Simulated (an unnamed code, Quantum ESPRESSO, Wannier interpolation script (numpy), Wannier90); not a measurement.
# SbAs: intrinsic spin Hall effect, part 2 of 3

Aim: the intrinsic spin Hall conductivity of SbAs and its change with filling.

unnamed code; PBE, plane waves, spinors with spin–orbit coupling; Wannier interpolation.

So far. Step 2 (SCF on spinors): The run, held to time reversal, converged; its Fermi energy lies at 9.84 eV on this program's zero. Step 3 (Wannier functions): The run wrote the overlaps, projections and energies for the next step.

## Step 4: Sums over the zone

Level of this step: Wannier interpolation of PBE plane-wave DFT on spinors with spin-orbit coupling, PAW potentials; rigid bands, intrinsic parts (Wannier interpolation script (numpy)).

Now the model is summed over the zone. Several meshes show the convergence; the finer ones use the symmetry of the state to skip equivalent points.

A script picks the subspace from the projections, lowers the spread by a short descent, and takes spin and orbital operators from the orthonormalised projections. Pairs of states closer than 0.02 eV are damped in the spin and orbital sums (the key broadening serves the optics alone). Meshes are rounded to multiples of the Wannier mesh, and the results are averaged over the point group, which imposes its zeros and equalities. The tops of the windows are set anew from the energies on the Wannier mesh. 

Contents of berry.in:

```
seed = w
model = projections
fermi_energy = 9.84459
temperature = 100
threads = 2
electrons = 10
meshes = 28 28 28  64 64 64  92 92 92
reduce_mesh = true
outer_window = -3.82 18.17
frozen_window = -3.82 10.93
subspace_iterations = 15
spread_steps = 150
start = atomic
broadening = 0.2
plane = -0.0 -0.5 -0.5  0 1 0  0 0 1
plane_points = 61
node_window = 0.2
node_mesh = 14
bands_file = bands.tsv
path = 0 0 0  -0.5 -0.5 -0.5  -0.23314036 -0.76685964 -0.5  0.23314036 -0.5 -0.23314036  -0 -0.5 -0  0 0 0
check_window = 1.08
```

The run is started by

```
$ python berry.py berry.in
```

The log of the run:

```text
Wannier interpolation of Berry-phase quantities

 bands 50, functions 16, k-points 64 (4 4 4), neighbours 8
 states in the outer window: 18 to 28; frozen: 10 to 14
 subspace: Omega_I = 22.5256 A^2 after 15 iterations; least singular value of the projections 5.02e-01; spread descent 82 steps; share on the trial orbitals 0.9982
 total spread 28.1972 A^2
   n      centre (A)                     spread (A^2)
   1    0.0000   -0.5543    2.9691     1.7185
   2    0.0000   -0.5543    2.9691     1.7185
   3    0.0000   -0.0433    1.8814     1.7345
   4    0.0000   -0.0433    1.8814     1.7345
   5    0.0000   -0.0742    2.6259     2.5003
   6    0.0000   -0.0742    2.6259     2.5003
[...]
sums are averaged over 12 operations of the point group (6 with time reversal)
 Fermi level of the model for 10 electrons at 100 K: 9.9157 eV (+71 meV from the typed one)

 bands on the path within 1.08 eV of the Fermi level: miss against the run's own, r.m.s. 32.8 meV, largest 160 meV (358 levels)
 model ready after 6 s

 anomalous Hall conductivity at the Fermi level (S/cm)
   mesh            T = 0: yz          zx          xy    |  T: yz          zx          xy       seconds   points summed
   28   28   28          0.0         0.0         0.0  |         0.0         0.0         0.0       4.2     21952
   64   64   64          0.0         0.0         0.0  |         0.0         0.0         0.0       5.1     26688
   92   92   92          0.0         0.0         0.0  |         0.0         0.0         0.0      13.9     73984
 mesh 28 28 28: spin Hall z:xy x:yz y:zx     581.3     231.0      81.2; orbital    -274.4    -577.2      76.2; Nernst   0.000   0.000   0.000
 mesh 64 64 64: spin Hall z:xy x:yz y:zx     562.4     291.1      86.9; orbital    -278.7    -557.6      74.2; Nernst   0.000   0.000   0.000
 mesh 92 92 92: spin Hall z:xy x:yz y:zx     584.0     285.5      88.4; orbital    -275.0    -560.8      74.4; Nernst   0.000   0.000   0.000
 largest part removed by the averaging on the shifted mesh 28 28 28 (noise of model and mesh): ahc 69, shc 80, ohc 29

 at the Fermi level, T = 100 K: states below 10.000, density of states 0.288 /eV a cell
[...]
plasma energies xx yy zz (eV):    2.530    2.530    2.401
[...]
spin Hall conductivity ((hbar/e) S/cm); rows current, columns field
   x        -8.9        0.0        0.0
             0.0        8.9      285.5
             0.0      -88.4        0.0
   y         0.0        8.9     -285.5
             8.9        0.0        0.0
            88.4        0.0        0.0
   z         0.0      584.0        0.0
          -584.0        0.0        0.0
             0.0        0.0        0.0
 orbital (atom-centred) Hall conductivity ((hbar/e) S/cm); rows current, columns field
   x       179.6        0.0        0.0
             0.0     -179.6     -560.8
             0.0      -74.4        0.0
   y         0.0     -179.6      560.8
          -179.6        0.0        0.0
            74.4        0.0        0.0
   z         0.0     -275.0        0.0
           275.0        0.0        0.0
             0.0        0.0        0.0
 Berry curvature dipole D_ab:   0.0000   1.0504   0.0000  -1.0504   0.0000   0.0000   0.0000   0.0000   0.0000

[...]
curvature map on 61 x 61 points: largest |Omega| x y z (A^2)       56.1       66.1       31.9

 touching points of neighbouring bands within 0.2 eV: 22 found (1 s; the search isn't exhaustive)
    k (fractional)              lower band  E-EF (eV)  Chern number
   0.2322   0.2322   0.3605        9       0.071 line or unresolved
   0.2223   0.3425   0.2238        9      -0.032 line or unresolved
   0.3431   0.2227   0.2242        9      -0.028 line or unresolved
  -0.3432  -0.2227  -0.2243        9      -0.027 line or unresolved
  -0.2223  -0.3425  -0.2239        9      -0.032 line or unresolved
   0.1362   0.3846   0.1362       11       0.127 line or unresolved
   0.3846   0.1361   0.1362       11       0.127 line or unresolved
   0.0917   0.0917   0.4148       11      -0.040 line or unresolved
  -0.4878  -0.0903  -0.0445       11      -0.019 line or unresolved
  -0.0903  -0.4879  -0.0444       11      -0.019 line or unresolved
  -0.0835  -0.0375  -0.4858       11      -0.033 line or unresolved
  -0.4875  -0.0393  -0.0847       11      -0.032 line or unresolved
  -0.0393  -0.4875  -0.0847       11      -0.032 line or unresolved
  -0.0374  -0.0835  -0.4859       11      -0.033 line or unresolved
  -0.4963   0.0107   0.0568       11      -0.128 line or unresolved
   0.0107  -0.4963   0.0568       11      -0.127 line or unresolved
   0.0374   0.0835   0.4859       11      -0.033 line or unresolved
   0.0835   0.0375   0.4858       11      -0.033 line or unresolved
   0.0903   0.4879   0.0444       11      -0.019 line or unresolved
   0.4879   0.0903   0.0445       11      -0.019 line or unresolved
   0.1448   0.3837   0.1529       10       0.137       -1
   0.3837   0.1448   0.1529       10       0.137       +1

 done after 31 s
```

Run time: 31 s. Hardware: 2 threads of Arm Neoverse V2, shared host; peak memory 0.15 GiB.

Counting electrons on the dense mesh moves the Fermi energy by +71 meV from the typed one; the mesh and smearing of the self-consistent run and the miss of the model all enter. All sums of the script use the moved value.

The model follows the run's bands within 1.08 eV of the Fermi energy to 33 meV r.m.s. and 160 meV at worst, inside the 50 and 400 meV that were set as limits.

Wannier model against the run's bands. Electronic bands along the path, in eV, zero at the Fermi level of the self-consistent run; # counts the bands kept:

| point | #5 | #6 | #7 | #8 | #9 | #10 | #11 | #12 |
| --- | --- | --- | --- | --- | --- | --- | --- | --- |
| Γ | -1.80 | -1.80 | -1.58 | -1.58 | 2.14 | 2.14 | 2.92 | 2.92 |
| 0.53 of the way | -1.46 | -1.46 | -0.89 | -0.89 | 1.32 | 1.32 | 1.81 | 1.81 |
| T | -1.28 | -1.28 | -0.56 | -0.56 | 0.58 | 0.58 | 0.94 | 0.94 |
| 0.53 of the way | -3.54 | -3.44 | -0.31 | -0.24 | 0.73 | 0.79 | 3.85 | 4.02 |
| H2 | -4.84 | -4.75 | -1.04 | -1.03 | 1.05 | 1.11 | 5.20 | 5.29 |
| 0.53 of the way | -3.35 | -3.24 | -2.93 | -2.80 | 2.77 | 2.78 | 3.24 | 3.36 |
| H0 | -4.83 | -4.75 | -1.04 | -1.03 | 1.05 | 1.11 | 5.20 | 5.29 |
| 0.47 of the way | -2.97 | -2.87 | -1.88 | -1.80 | 0.55 | 0.61 | 3.18 | 3.30 |
| L | -2.24 | -2.24 | -0.43 | -0.43 | -0.12 | -0.12 | 0.54 | 0.54 |
| 0.47 of the way | -2.05 | -2.04 | -1.25 | -1.14 | 1.05 | 1.15 | 1.74 | 1.82 |
| Γ | -1.80 | -1.80 | -1.58 | -1.58 | 2.14 | 2.14 | 2.92 | 2.92 |

The same for DFT:

| point | #5 | #6 | #7 | #8 | #9 | #10 | #11 | #12 |
| --- | --- | --- | --- | --- | --- | --- | --- | --- |
| Γ | -1.80 | -1.80 | -1.58 | -1.58 | 1.85 | 1.85 | 2.77 | 2.77 |
| T | -1.28 | -1.28 | -0.56 | -0.56 | 0.58 | 0.58 | 0.94 | 0.94 |
| H2 | -4.83 | -4.75 | -1.03 | -1.02 | 1.05 | 1.07 | 4.70 | 4.80 |
| H0 | -4.83 | -4.75 | -1.03 | -1.02 | 1.05 | 1.07 | 4.70 | 4.80 |
| L | -2.24 | -2.24 | -0.43 | -0.43 | -0.12 | -0.12 | 0.54 | 0.54 |
| Γ | -1.80 | -1.80 | -1.58 | -1.58 | 1.85 | 1.85 | 2.77 | 2.77 |

On the meshes from coarse to fine the spin Hall component z:xy at 100 K reads 581, 562 and 584 (hbar/e) S/cm. The last step changes it by about 4 %.

T = 100 K, mesh [92, 92, 92]; the frozen window ends at +1.1 eV, and values beyond are untested. The spin Hall conductivity by shift of the Fermi energy, zero at the neutral filling; values in (hbar/e) S/cm:

| shift of the Fermi energy (eV) | z:xy | x:yz | y:zx |
| --- | --- | --- | --- |
| -1.50 | 101 | 100 | -40.5 |
| -1.35 | 16.2 | 41.4 | 0.5 |
| -1.20 | 74.9 | 11.9 | 60.4 |
| -1.05 | 102 | 1.7 | 16.1 |
| -0.95 | 119 | 2.7 | -5.1 |
| -0.80 | 153 | 14.7 | -34.9 |
| -0.65 | 159 | 44.7 | -43.9 |
| -0.50 | 161 | 128 | -17.8 |
| -0.35 | 148 | 102 | -5 |
| -0.20 | 243 | 220 | 69.8 |
| -0.05 | 453 | 242 | 81.3 |
| 0.00 | 584 | 286 | 88.4 |
| 0.05 | 749 | 320 | 61.3 |
| 0.20 | 1070 | 470 | 148 |
| 0.35 | 820 | 371 | -43.6 |
| 0.50 | 576 | 314 | -192 |
| 0.65 | 492 | 296 | -272 |
| 0.80 | 642 | 332 | -181 |
| 0.95 | 485 | 334 | -76.2 |
| 1.05 | 390 | 347 | 21 |
| 1.20 | 177 | 368 | 138 |
| 1.35 | -119 | 345 | 135 |
| 1.50 | -322 | 303 | 110 |

The orbital current is built from atom-centred L of all projected shells; its size, and at times its sign, hang on that choice and on the model.

T = 100 K, mesh [92, 92, 92]; the frozen window ends at +1.1 eV, and values beyond are untested. The orbital Hall conductivity by shift of the Fermi energy, zero at the neutral filling; values in (hbar/e) S/cm:

| shift of the Fermi energy (eV) | z:xy | x:yz | y:zx |
| --- | --- | --- | --- |
| -1.50 | -885 | 79.2 | -1048 |
| -1.35 | -1031 | 64.3 | -927 |
| -1.20 | -965 | 18.6 | -770 |
| -1.05 | -911 | -41.3 | -649 |
| -0.95 | -878 | -85.5 | -567 |
| -0.80 | -824 | -154 | -444 |
| -0.65 | -757 | -228 | -326 |
| -0.50 | -662 | -309 | -207 |
| -0.35 | -587 | -386 | -94.6 |
| -0.20 | -456 | -532 | -48.1 |
| -0.05 | -307 | -579 | 42.3 |
| 0.00 | -275 | -561 | 74.4 |
| 0.05 | -246 | -531 | 114 |
| 0.20 | -196 | -226 | 251 |
| 0.35 | -115 | -57.2 | 410 |
| 0.50 | 60.4 | 124 | 647 |
| 0.65 | 259 | 325 | 957 |
| 0.80 | 598 | 569 | 1346 |
| 0.95 | 820 | 844 | 1707 |
| 1.05 | 813 | 1034 | 1873 |
| 1.20 | 822 | 1298 | 2026 |
| 1.35 | 822 | 1537 | 1994 |
| 1.50 | 790 | 1700 | 1885 |

Sign(Ω) log10(1 + |Ω|/Å²), Ω along x of the filled states over k along [0.0, 1.0, 0.0] and k along [0.0, 0.0, 1.0].

Ten even steps from '0' (-1.36) to '9' (1.36), each cell a mean:
```
555555555555573014444444444445
555555555555520014444444444455
555555555545642223344444444555
555555555446642222344444455555
555555554456422222334444555555
555555445564322322234445555555
555554556653223332233445555555
555556676532233333333345555555
656678875333333333333345566666
748998643333333344444445789988
203665433333344455555556779975
420022344444445556666665433697
110012455555556666666653100152
333334456666666666666421123343
444444456666666667764323344444
444444455667766677643344544444
444444455567776776534455444444
444444555566777775345544444444
444445555556777753355444444444
444555555556677753454444444444
445555555555589974444444444444
455555555555589624444444444444
```
Columns: k along [0.0, 1.0, 0.0] from -0.5 to 0.5; rows upwards: k along [0.0, 0.0, 1.0] from -0.5 to 0.5.

Touching points found near the Fermi energy:

| k1 | k2 | k3 | lower band of the model | E - EF (eV) | Chern number (0: line or unresolved) |
| --- | --- | --- | --- | --- | --- |
| 0.2322 | 0.2322 | 0.3605 | 9 | 0.071 | 0 |
| 0.2223 | 0.3425 | 0.2238 | 9 | -0.032 | 0 |
| 0.3431 | 0.2227 | 0.2242 | 9 | -0.028 | 0 |
| -0.3432 | -0.2227 | -0.2243 | 9 | -0.027 | 0 |
| -0.2223 | -0.3425 | -0.2239 | 9 | -0.032 | 0 |
| 0.1362 | 0.3846 | 0.1362 | 11 | 0.127 | 0 |
| 0.3846 | 0.1361 | 0.1362 | 11 | 0.127 | 0 |
| 0.0917 | 0.0917 | 0.4148 | 11 | -0.04 | 0 |
| -0.4878 | -0.0903 | -0.0445 | 11 | -0.019 | 0 |
| -0.0903 | -0.4879 | -0.0444 | 11 | -0.019 | 0 |
| -0.0835 | -0.0375 | -0.4858 | 11 | -0.033 | 0 |
| -0.4875 | -0.0393 | -0.0847 | 11 | -0.032 | 0 |
| -0.0393 | -0.4875 | -0.0847 | 11 | -0.032 | 0 |
| -0.0374 | -0.0835 | -0.4859 | 11 | -0.033 | 0 |
| -0.4963 | 0.0107 | 0.0568 | 11 | -0.128 | 0 |
| 0.0107 | -0.4963 | 0.0568 | 11 | -0.127 | 0 |
| 0.0374 | 0.0835 | 0.4859 | 11 | -0.033 | 0 |
| 0.0835 | 0.0375 | 0.4858 | 11 | -0.033 | 0 |
| 0.0903 | 0.4879 | 0.0444 | 11 | -0.019 | 0 |
| 0.4879 | 0.0903 | 0.0445 | 11 | -0.019 | 0 |
| 0.1448 | 0.3837 | 0.1529 | 10 | 0.137 | -1 |
| 0.3837 | 0.1448 | 0.1529 | 10 | 0.137 | 1 |

Lorentzian half width 0.2 eV; sound only where both levels lie in the frozen window. Table of interband conductivity by photon energy:

| photon energy (eV) | Re xx = Re yy (S/cm) | Re zz (S/cm) |
| --- | --- | --- |
| 0.000 | 2130 | 1342 |
| 0.200 | 2483 | 1472 |
| 0.400 | 3652 | 1775 |
| 0.600 | 5385 | 2238 |
| 0.800 | 6665 | 2709 |
| 1.000 | 7348 | 3114 |
| 1.200 | 8035 | 3676 |
| 1.400 | 8677 | 4463 |
| 1.600 | 9125 | 5409 |
| 1.800 | 9389 | 6534 |
| 2.000 | 9402 | 8019 |
| 2.200 | 9426 | 10147 |
| 2.400 | 9263 | 12113 |
| 2.600 | 8398 | 11613 |
| 2.800 | 7301 | 9773 |
| 3.000 | 6477 | 8335 |
| 3.200 | 5859 | 7311 |
| 3.400 | 5274 | 6461 |
| 3.600 | 4745 | 5693 |
| 3.800 | 4260 | 4969 |
| 4.000 | 3841 | 4325 |
| 4.200 | 3521 | 3769 |
| 4.400 | 3279 | 3317 |
| 4.600 | 3044 | 2945 |
| 4.800 | 2821 | 2652 |
| 5.000 | 2635 | 2403 |
| 5.200 | 2455 | 2171 |
| 5.400 | 2321 | 1970 |
| 5.600 | 2202 | 1807 |
| 5.800 | 2086 | 1668 |
| 6.000 | 1982 | 1548 |

(Continued in part 3 of 3.)

[Logs and program files are shortened in this print: banners, set-up blocks, solver, clock and traceback lines can be left out without a mark of their own.]

[Logs are printed without paths, hosts, clocks, repeated set-up lines and the standing remarks that a program may print on its own settings, such as how far it seeks lower states.]

[Hosts, paths, dates, database ids (printed as entryN), source tags and the programs' standing remarks are cut or masked in the printed files.]

[Where a cell is said to come from a database of computed structures, the database is the Materials Project.]

[Lattice constants of own cells that a recipe calls measured were typed without a cited source.]

[This study's Quantum ESPRESSO runs used version 7.5.]
